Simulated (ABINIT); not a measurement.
Two runs on TiO2 (Rutile).

Symmetry: P4_2/mnm, No. 136, tetragonal system. Conventional cell: a = 4.592 Å, b = 4.592 Å, c = 2.957 Å, α = 90.00°, β = 90.00°, γ = 90.00°. Nearest to Ti lie 6 O at 1.95 to 1.98 Å. O has 3 Ti at 1.95 to 1.98 Å nearest. Farther neighbours and most contacts between anions are not listed.

```xyz
6
Lattice="4.5922 0.0000 0.0000 0.0000 4.5922 0.0000 0.0000 0.0000 2.9574" Properties=species:S:1:pos:R:3 pbc="T T T"
Ti    0.0000    0.0000    0.0000
Ti    2.2961    2.2961    1.4787
O     1.4004    1.4004    0.0000
O     0.8957    3.6965    1.4787
O     3.1918    3.1918    0.0000
O     3.6965    0.8957    1.4787
```

The cell and positions come from the Crystallography Open Database and are kept as given unless a step says otherwise.

The first (ABINIT, G0W0 on PBE, norm-conserving files, 2×2×4 mesh, 81 bands, screening to 68.6 eV, Godby-Needs plasmon pole) moved the gap on the mesh from 1.92 eV to 3.40 eV.

What gap does the second give (ABINIT, G0W0 on PBE, norm-conserving files, 2×2×4 mesh, 163 bands, screening to 123.5 eV, Godby-Needs plasmon pole)?

3.21 eV, that is −0.19 eV from the first. More bands and a higher cutoff deepen the correlation part, unequally for the two edges.

The 2×2×4 mesh is coarse for this cell, which bears on the long-range parts of exchange and screening.

Measured cost of this study's runs, whether or not they are used above (ABINIT, PBE, TiO2, 6 atoms, cutoff 38 Ha), all on 8 MPI ranks of Arm Neoverse V2, shared host:

| run | k-mesh | bands | screening cutoff | frequencies | wall time |
| --- | --- | --- | --- | --- | --- |
| SCF | 4×4×8 | – | – | – | 33 s |
| states at fixed density | 2×2×4 | 494 | – | – | 2.4 min |
| screening | 2×2×4 | 81 | 2.5 Ha | plasmon pole | 12 s |
| G0W0 self-energy | 2×2×4 | 81 | 2.5 Ha | plasmon pole | 3.8 s |
| screening | 2×2×4 | 163 | 4.5 Ha | plasmon pole | 36 s |
| G0W0 self-energy | 2×2×4 | 163 | 4.5 Ha | plasmon pole | 12 s |

Each time is that of one step. Some steps read the files of earlier runs, which need not all be listed here.

[Paths, hosts, dates, memory and timing lines, banners, echoed tables and standing remarks are left out of the program output.]

[Logs are printed without paths, hosts, clocks, repeated set-up lines and the standing remarks that a program may print on its own settings, such as how far it seeks lower states.]

[Runs of the session that timed out or met a known fault of the program may be left out.]

[Hosts, paths, dates, database ids (printed as entryN), source tags and the programs' standing remarks are cut or masked in the printed files.]

[G0W0 gaps are taken among the corrected bands and points alone; a level outside them can change the order at an edge.]

[Where the unnamed code stands beside ABINIT at settings called matched, ABINIT's density can come from a denser mesh and the files from another edition; pairs whose starting gaps differed by over 0.03 eV were left out, so agreement reads better than it is.]
